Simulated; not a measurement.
# The complex Cl_S-Pd_Zn in ZnS (F-43m) at charge +1, part 2 of 2

Wanted: the geometry of Cl_S-Pd_Zn at charge +1 in ZnS (F-43m), and the states that it brings. We take a cell of 54 host atoms with 1 S and 1 Zn taken out and 1 Cl and 1 Pd put in.

Plane-wave PAW DFT, r2SCAN; relaxation and single points of a defect supercell at fixed charge in a uniform background.

So far: Starting point; Relaxing the atoms, r2SCAN.

### Step 3. Single point on the relaxed structure

Level of this step: plane-wave PAW DFT, r2SCAN; single point of a charged defect supercell on the structure relaxed with r2SCAN; PAW set soft_1.

The relaxed structure is kept and the sampling changed to a 2×2×2 shifted mesh. This run also reports how far each state near the gap is spread, and the spin density at the nuclei.

The sampling is now a 2×2×2 shifted mesh.

Input file qp1_M2.point/input.yaml:

```yaml
crystal:
  checkpoint: "../qp1_M2.relax.run"
  host: checkpoint
total_charge: 1
basis:
  ecutwfc: 500
  xc_grid: 2
hamiltonian:
  xc: r2scan
  pseudopotentials: { kind: paw, paw: { folder: soft_1 } }
kpoints:
  mp_grid: { grid: [2, 2, 2], shift: [0.5, 0.5, 0.5] }
magnetization:
  spin_polarized: true
  initial_magnetization: 2
  spin_locking: { lock_magnetization: hard }
scf:
  occupations: { method: fermi_dirac, width: 0.01 }
  max_iter: 100
output:
  forces: true
  eigenvalues: true
  charged_corrections:
    epsilon: 6.09
    static_epsilon: 9.21
    defect_position: [0.291667, 0.625, 0.625]
  eigenstates: { localisation: true }
  populations: true
  efg: {}
  band_densities: [{ bands: [v1, v1] }, { bands: [c1, c1] }]
  write_density: true
  write_potential: true
  volumetric_format: npy
checkpoint:
  read: "../qp1_M2.relax.run"
  write: "../qp1_M2.point.run"
  compress: false
  write_wavefunctions: false
  write_every: 100000
```

On the command line:

```sh
$ dft run input.yaml --threads 4 --pin off --max-ram 15073MiB --backend cpu --events-out ev --progress --plain --runs-dir out
```

Numbers of over 12 decimals in the logs are rounded to 6 here.

The program printed:

```text
[...]
crystal.checkpoint: the structure is that of <dir>, a `relax` run, at its step 7: its result, under r2scan at a charge of 1 e; 54 atoms read, 0 with a starting moment; crystal.structure_sha256 for this input is
Pd: output.efg is read without spin–orbit coupling, which moves field gradients at and beside such atoms by some per cent and up to a factor of two; PAW files take it under magnetization.noncollinear and magnetization.spin_orbit
[...]
Crystal: 54 atoms, lattice volume = 1057.178 Å³
Basis set: ecut = 500 eV, 26813 PW (Γ), exchange–correlation on 180×180×180 points (8 copies of the dense FFT grid, shifted against one another)
Bands: 301, of which v1, the nominal top of the filled ones, is band 246 counted from 1 (245 counted from 0)
Symmetry: 1 space group operations
[...]
k-points: 4 of 8 (time reversal used)
[...]
Stability of the state it starts from, as read at its close in the collinear treatment: not read, because the mixer in use, unlike msr1, does not test its closes by its own steps (another_mixer); its run was given moments
Starting moments: Σ|m| = 2 μB on 54 of 54 sites; this step starts from the density that it was given
[...]
SCF iter  12: F=-118145.398053 eV  HF=-118145.398053 eV  |F-HF|=2.29e-8  |Δ(HF+E_count)|=   1.05e-9  Δρ=8.50e-7 (↑8.50e-7 ↓7.30e-7)  dr2=1.89e-8  dr2_τ=2.13e-10  dr2_m=1.27e-9  M=2.000 μB ∫|m|=2.139 μB  ethr=2.03e-11  ⟨swp⟩=8.8  Hψ=16270  notcnv=0
SCF 1 converged in 12 iterations: F = -118145.398053 eV  dr2 = 1.89e-8
[...]
this state was not tested for a lower state beside it, because the mixer in use, unlike msr1, does not test its closes by its own steps (another_mixer; see scf.mixing.algorithm and scf.lower_state_search)
SCF converged after 12 iterations
Magnetization: 2.0000 μB (247.0000 up, 245.0000 down)
Absolute magnetization: 2.1411 μB (∫|ρ↑−ρ↓|, with the PAW one-centre terms)
[...]
Per-site moments (μB) at R_I (Å): [(0.000116546, 0.959586), (0.024912, 0.960102), (8.022568733063242e-5, 0.954295), [... 51 left out ...]
Free energy (F): -118145.398053 eV
[...]
Internal energy: -118145.398053 eV  (E = F + TS)
E sigma→0 (E₀):  -118145.398053 eV
Fermi energy:    6.120086 (↑ 7.348993, ↓ 5.984183) eV
[...]
--- Forces (eV/Å), atoms counted from 1 ---
  atom   1  Zn     0.02347600     0.02067786     0.02022286
  atom   2  S      0.01373570    -0.01697647    -0.01676081
  [... 3 atoms left out ...]
  atom   6  S     -0.01158386    -0.03562779    -0.03361360
  [... 3 atoms left out ...]
  atom  10  Cl     0.01488379     0.01594664     0.01526242
  [... 1 atom left out ...]
  atom  12  S     -0.02528063    -0.02429448     0.04040690
  [... 3 atoms left out ...]
  atom  16  S     -0.02490533     0.04001496    -0.02486272
  atom  17  Zn     0.02337495     0.01743208     0.01717780
  [... 4 atoms left out ...]
  atom  22  S     -0.03364796    -0.03532472    -0.01185226
  [... 5 atoms left out ...]
  atom  28  S      0.04131615    -0.02483371    -0.02533386
  atom  29  Zn     0.01839824     0.02158205     0.01831117
  [... 3 atoms left out ...]
  atom  33  Zn     0.01780357     0.01801811     0.02262066
  [... 1 atom left out ...]
  atom  35  Pd    -0.04720389    -0.04621575    -0.04572804
  [... 19 atoms left out ...]
  max |Σ_I F_I| component: 1.03e-3 eV/Å
--- PAW observables at the nuclei: V_zz in 10²¹ V/m², potentials from the cell's mean, atoms counted from 1 ---
  [... 10 lines on atoms farther from the defect left out ...]
  atom   6  S  V_zz =    +1.057344   η = 0.2145   by run symmetry: allowed
            electrostatic potential = -1632.710869 V   contact ρ = 19865.585802 e/Å³   contact ρ_s (e/Å³): all electrons -0.009736, valence -0.009554
  [... 6 lines on atoms farther from the defect left out ...]
  atom  10  Cl V_zz =    -5.952225   η = 0.0023   by run symmetry: allowed
[...]
atom  12  S  V_zz =    +4.530545   η = 0.4188   by run symmetry: allowed
[...]
atom  16  S  V_zz =    +4.530509   η = 0.4184   by run symmetry: allowed
[...]
atom  17  Zn V_zz =    +8.607143   η = 0.1158   by run symmetry: allowed
[...]
atom  22  S  V_zz =    +1.056753   η = 0.2116   by run symmetry: allowed
[...]
atom  28  S  V_zz =    +4.531134   η = 0.4188   by run symmetry: allowed
[...]
atom  29  Zn V_zz =    +8.632950   η = 0.1144   by run symmetry: allowed
[...]
atom  33  Zn V_zz =    +8.619219   η = 0.1151   by run symmetry: allowed
[...]
atom  35  Pd V_zz =   -10.392438   η = 0.0005   by run symmetry: allowed
[...]
--- Charged-cell corrections in eV (Makov–Payne, q = +1.000 e, ε = 6.090 of the electrons, 9.210 with the ions) ---
[...]
E_corr1          = +0.335193  (monopole, q²α_M/2εL)
  F Makov-Payne    = n/a  (the rows are of the electrons' constant alone; dft place-levels tells what screens the charge)
[...]
--- Band table (eV; the first three rows and the last of 8) ---
[...]
[... further k-points left out ...]
--- Löwdin populations: 54 sites ---
  site symbol       q [e]    m [muB]
     0     Zn     10.6706     0.0000
     1      S      7.1142     0.0325
  [... 3 atoms left out ...]
     5      S      7.1206     0.0001
  [... 3 atoms left out ...]
     9     Cl      7.6757     0.0080
  [... 1 atom left out ...]
    11      S      7.0183     0.3066
  [... 3 atoms left out ...]
    15      S      7.0183     0.3065
    16     Zn     10.6716     0.0004
  [... 4 atoms left out ...]
    21      S      7.1206     0.0001
  [... 5 atoms left out ...]
    27      S      7.0184     0.3065
    28     Zn     10.6716     0.0004
  [... 3 atoms left out ...]
    32     Zn     10.6716     0.0004
  [... 1 atom left out ...]
    34     Pd     16.9694     0.9038
  [... 19 atoms left out ...]
  spilling = 0.010306 (of n_electrons = 492.000000)
--- Band densities, each state counted as filled ---
  window                                       electrons  max residual (eV)  cut levels
  bands: [v1, v1]                    1.000000 + 1.000000             1.7e-4           2
  bands: [c1, c1]                    1.000000 + 1.000000             1.7e-4           2
```

The job ended after 7.1 min (4 threads of Arm Neoverse V2, shared host; peak memory 8.3 GiB; 27 min of CPU time).

Reading the cycles: dr2 is the Hartree energy of the density residual (eV), the measure of convergence; HF is the Harris–Foulkes estimate of the energy, which meets the free energy F at convergence.

Under r2SCAN at a 2×2×2 shifted mesh the largest force component on this structure is 0.05 eV/Å.

From eigenstates.tsv, first k-point; energies on the run's zero. The participation number counts the atoms that a state is spread over, of 54; bands count from 0.

| spin | band | energy (eV) | occupation | participation | largest share on | share |
| --- | --- | --- | --- | --- | --- | --- |
| down | 239 | 5.081 | 1.00 | 31.1 | S38 | 0.06 |
| down | 240 | 5.177 | 1.00 | 32.6 | Pd35 | 0.09 |
| down | 241 | 5.177 | 1.00 | 32.6 | Pd35 | 0.09 |
| down | 242 | 5.495 | 1.00 | 4.4 | Pd35 | 0.45 |
| down | 243 | 5.537 | 1.00 | 33.7 | S18 | 0.06 |
| down | 244 | 5.538 | 1.00 | 33.7 | S20 | 0.06 |
| down | 245 | 6.734 | 0.00 | 3.9 | Pd35 | 0.45 |
| down | 246 | 6.734 | 0.00 | 3.9 | Pd35 | 0.45 |
| down | 247 | 8.844 | 0.00 | 50.1 | Zn17 | 0.03 |
| down | 248 | 9.528 | 0.00 | 36.5 | Zn17 | 0.06 |
| down | 249 | 9.752 | 0.00 | 40.9 | Zn37 | 0.05 |
| up | 241 | 5.099 | 1.00 | 34.7 | S30 | 0.05 |
| up | 242 | 5.284 | 1.00 | 11.7 | Pd35 | 0.26 |
| up | 243 | 5.435 | 1.00 | 29.4 | Pd35 | 0.07 |
| up | 244 | 5.436 | 1.00 | 29.4 | Pd35 | 0.07 |
| up | 245 | 5.874 | 1.00 | 11.2 | Pd35 | 0.20 |
| up | 246 | 5.874 | 1.00 | 11.2 | Pd35 | 0.20 |
| up | 247 | 8.817 | 0.00 | 50.3 | Zn17 | 0.03 |
| up | 248 | 9.518 | 0.00 | 36.5 | Zn17 | 0.06 |
| up | 249 | 9.729 | 0.00 | 42.0 | Zn37 | 0.05 |
| up | 250 | 9.820 | 0.00 | 43.8 | Zn45 | 0.04 |
| up | 251 | 9.944 | 0.00 | 43.0 | Zn29 | 0.05 |

Under r2SCAN at the first k-point of a 2×2×2 shifted mesh, the highest filled state is spin up, spread over 11 of 54 atoms, and the lowest empty one, 0.86 eV above it, is spin down, spread over 4 of 54 atoms.

Löwdin populations of the atoms near the centre, and their excess over far atoms of the same element, which can also hold differences between inequivalent host sites (the log counts sites from 0):

| atom | distance from the centre (Å) | electrons | excess |
| --- | --- | --- | --- |
| Pd35 | 1.28 | 16.969 | - |
| Cl10 | 1.44 | 7.676 | - |
| S28 | 3.00 | 7.018 | -0.102 |
| S12 | 3.00 | 7.018 | -0.102 |
| S16 | 3.00 | 7.018 | -0.102 |
| Zn29 | 3.15 | 10.672 | 0.001 |
| Zn33 | 3.16 | 10.672 | 0.000 |
| Zn17 | 3.16 | 10.672 | 0.000 |

The largest moments in the atoms' spheres: Pd35 0.85, S12 0.16, S16 0.16, S28 0.16, S44 0.02, S2 0.02 μB.

Isotropic hyperfine couplings from the contact spin densities (Fermi contact term with core polarisation, no dipolar part), the largest:

| atom | isotope | distance from the centre (Å) | contact spin density (e/Å³) | A (MHz) |
| --- | --- | --- | --- | --- |
| Pd35 | 105Pd | 1.28 | -4.71 | 71.8 |
| S16 | 33S | 3.00 | 0.923 | 23.5 |
| S28 | 33S | 3.00 | 0.923 | 23.5 |
| S12 | 33S | 3.00 | 0.922 | 23.5 |
| S44 | 33S | 6.14 | 0.225 | 5.7 |
| S2 | 33S | 6.14 | 0.225 | 5.7 |
| S40 | 33S | 6.13 | 0.225 | 5.7 |
| Zn23 | 67Zn | 4.83 | -0.213 | -4.4 |
| Zn53 | 67Zn | 4.83 | -0.213 | -4.4 |
| Zn31 | 67Zn | 4.83 | -0.213 | -4.4 |

Spin density in the bc plane at fractional x = 0.292, through the centre, with atoms of S and Zn and Pd within 0.45 Å of it.

Ten even steps from '_' (-0.01 e/Å³) to '@' (0.47 e/Å³), each cell a mean:
```
________________________________________________________________
________________________________________________________________
__________________________________........______________________
____________________________________......______________________
________________________________________________________________
________________________________________..::____________________
________________________________________..%%--__________________
__________________________________________**@@**::______________
____________________________________________..--::____....______
______________________________________________________..::______
______________________________________________________....______
________________________________________________________________
________________________________________________________________
________________________________________________________________
________________________________________________________________
________________________________________________________________
________________________________________________________________
________________________________________________________________
________________________________________________________________
________________________________________________________________
________________________________________________________________
________________________________________________________________
________________________________________________________________
________________________________________________________________
```
Columns run along b (11.4 Å), rows up along c (11.4 Å). Atoms in or near the plane, at fractional coordinates: S at (0.25, 0.25), S at (0.25, 0.58), S at (0.25, 0.92), S at (0.58, 0.25), S at (0.58, 0.92), S at (0.92, 0.25), S at (0.92, 0.58), S at (0.92, 0.92), Zn at (0.00, 0.00), Zn at (0.00, 0.33), Zn at (0.00, 0.67), Zn at (0.33, 0.00), Zn at (0.33, 0.33), Zn at (0.31, 0.67) and more.

Electrostatic potential energy in the bc plane at fractional x = 0.292, through the centre, with atoms of S and Zn and Pd within 0.45 Å of it. With pseudopotentials it is smooth inside the atoms' cores, unlike the true potential.

Values in eV, 13 rows by 16 columns, each cell a mean:
```
-17  -8  -1 -22  -8 -12 -15   2 -20 -17  -6 -19  -1  -9 -21  -5
  7   8   6 -20 -28   3   8   8  -8 -30  -6   8   9   0 -28 -19
  7  10  10   6  -1   5  10  11   9   3   0   8  10  10   5   0
-24   3   9   6 -21 -26   2  10  10   1 -31 -21   5  10   6 -21
-30 -12   2  -7  -6 -26  -9   5   0   5 -13 -31  -7  -2  -7  -7
  5   6   2 -31 -25   4   7   5 -24 -21   5   5   6  -5 -34 -18
  7  10  10   2  -8   5  10  10   2 -10   3  10  10   9  -2  -6
 -9   7  10   8  -5 -14   4  10  10   5  -4   4  10  10   6 -12
-39 -10   5   3  -5 -37 -23   5   3   3 -27 -31   1   4   3 -16
 -3  -1  -1 -31 -17  -1  -4   3 -24 -25  -4 -15  -2 -11 -32  -8
  7  10   9  -9 -20   3   9   9  -1 -21  -4   8   9   6 -15 -13
  2   9  10   8   0  -2   8  10  10   4  -3   6  10  10   7  -3
-36  -4   8   7  -9 -38 -15   7   7   2 -32 -28   4   8   6 -22
```
Columns run along b (11.4 Å; values clipped at the 3rd and 97th percentile), rows up along c (11.4 Å). Atoms in or near the plane, at fractional coordinates: S at (0.25, 0.25), S at (0.25, 0.58), S at (0.25, 0.92), S at (0.58, 0.25), S at (0.58, 0.92), S at (0.92, 0.25), S at (0.92, 0.58), S at (0.92, 0.92), Zn at (0.00, 0.00), Zn at (0.00, 0.33), Zn at (0.00, 0.67), Zn at (0.33, 0.00), Zn at (0.33, 0.33), Zn at (0.31, 0.67) and more.

Valence density in the bc plane at fractional x = 0.292, through the centre, with atoms of S and Zn and Pd within 0.45 Å of it. It is the smooth field of the valence electrons, not physical close to the nuclei.

Ten steps, logarithmic in the rise over the least value, from '0' (0.0 e/Å³) to '9' (8.7 e/Å³), each cell a mean:
```
67544455444664345554457644455444
33333555554333345555433333455554
32112455554211124555532112355555
32001235554310012455532100134554
32000023443210000234432100012344
32100012344310000124665310001234
75311112467531000125898632111246
98533333468752222224799863333346
66544455445543344433468864455444
33334555553322346654334543455554
32112455554211235666421112345555
32101245554210024566431000134555
32000013443210001344421000012344
32100001344320000122321000001234
75311111357642111112454211111246
98533333358974333333577532333346
67544455445764344544468744455444
33333555553333345555444443455554
32112455554211234555532222355554
32001235554210012455532101134554
32000013443210001234432100012344
32100001344321000123443100001234
75311111357742111123576421111246
98533333348974333333589633333346
```
Columns run along b (11.4 Å), rows up along c (11.4 Å). Atoms in or near the plane, at fractional coordinates: S at (0.25, 0.25), S at (0.25, 0.58), S at (0.25, 0.92), S at (0.58, 0.25), S at (0.58, 0.92), S at (0.92, 0.25), S at (0.92, 0.58), S at (0.92, 0.92), Zn at (0.00, 0.00), Zn at (0.00, 0.33), Zn at (0.00, 0.67), Zn at (0.33, 0.00), Zn at (0.33, 0.33), Zn at (0.31, 0.67) and more.

From the caveats of place-levels on the r2SCAN run of this state at a 2×2×2 shifted mesh, each cut to its opening words:

- charge +1 (2 μB): its displacements don't fall off away from the defect: farther atoms stand 0.012 Å off the host's places
- charge +1 (2 μB): flagged: stability check not made

### Step 4. What came out

```json
{"charge": "+1", "total moment": "2.00 μB, locked in the input", "energy gained in the first finished relaxation of this state as set up": "1.28 eV, from the randomly displaced start", "largest displacement from the ideal sites": "0.27 Å", "atoms nearest to the centre": "Pd 1.28, Cl 1.44, S 3.00, S 3.00, S 3.00, Zn 3.15, Zn 3.16, Zn 3.16 Å", "correction by place-levels, image charge and alignment (r2SCAN)": "0.31 eV", "highest filled state at the first k-point": "spin up, spread over 11 of 54 atoms", "lowest empty state at the first k-point": "0.86 eV above it, spin down, spread over 4 of 54 atoms", "largest moment in an atom's sphere": "0.85 μB on Pd35", "largest contact hyperfine coupling": "72 MHz (105Pd, Pd35)"}
```

**Reading.** At charge +1 the cell relaxes by 1.28 eV from its start (a figure that depends in part on that start) in its first finished relaxation; after the last one (r2SCAN) atoms stand up to 0.27 Å from the ideal sites; at the first k-point the highest filled state is spread over 11 of 54 atoms and the lowest empty one lies 0.86 eV above it. place-levels (r2SCAN) holds charge +1 at 2 μB (lowest) and 0 μB (0.08 eV over the lowest), and puts (+2/+1) at 0.00 eV (with band filling) and (+1/0) at 0.63 eV above the valence top, with a gap of 2.70 eV. The energy fell by 1.279 eV from the randomly displaced start; against the sites as typed, Cl10 ends farthest off, by 0.27 Å, once the mean shift is taken out. Against a neutral run at the same places, place-levels reads the difference in charge as narrow (1.03 Å where it is widest against the cell, wide from 1.62 Å); the carrier so read can be that of either run. What this leaves open: r2SCAN makes the gap too small and tends to spread out bound carriers; spin–orbit coupling, which can matter with heavy atoms, is left out.

[Logs are printed without paths, hosts, clocks, repeated set-up lines and the standing remarks that a program may print on its own settings, such as how far it seeks lower states.]

[Hosts, paths, dates, database ids (printed as entryN), source tags and the programs' standing remarks are cut or masked in the printed files.]

[A defect's name tells the site on which it was built; relaxed atoms can leave that site.]

[For some hosts the program warned that the k-mesh of the response run may be too coarse for force constants and the static dielectric constant; such warnings are not shown here.]
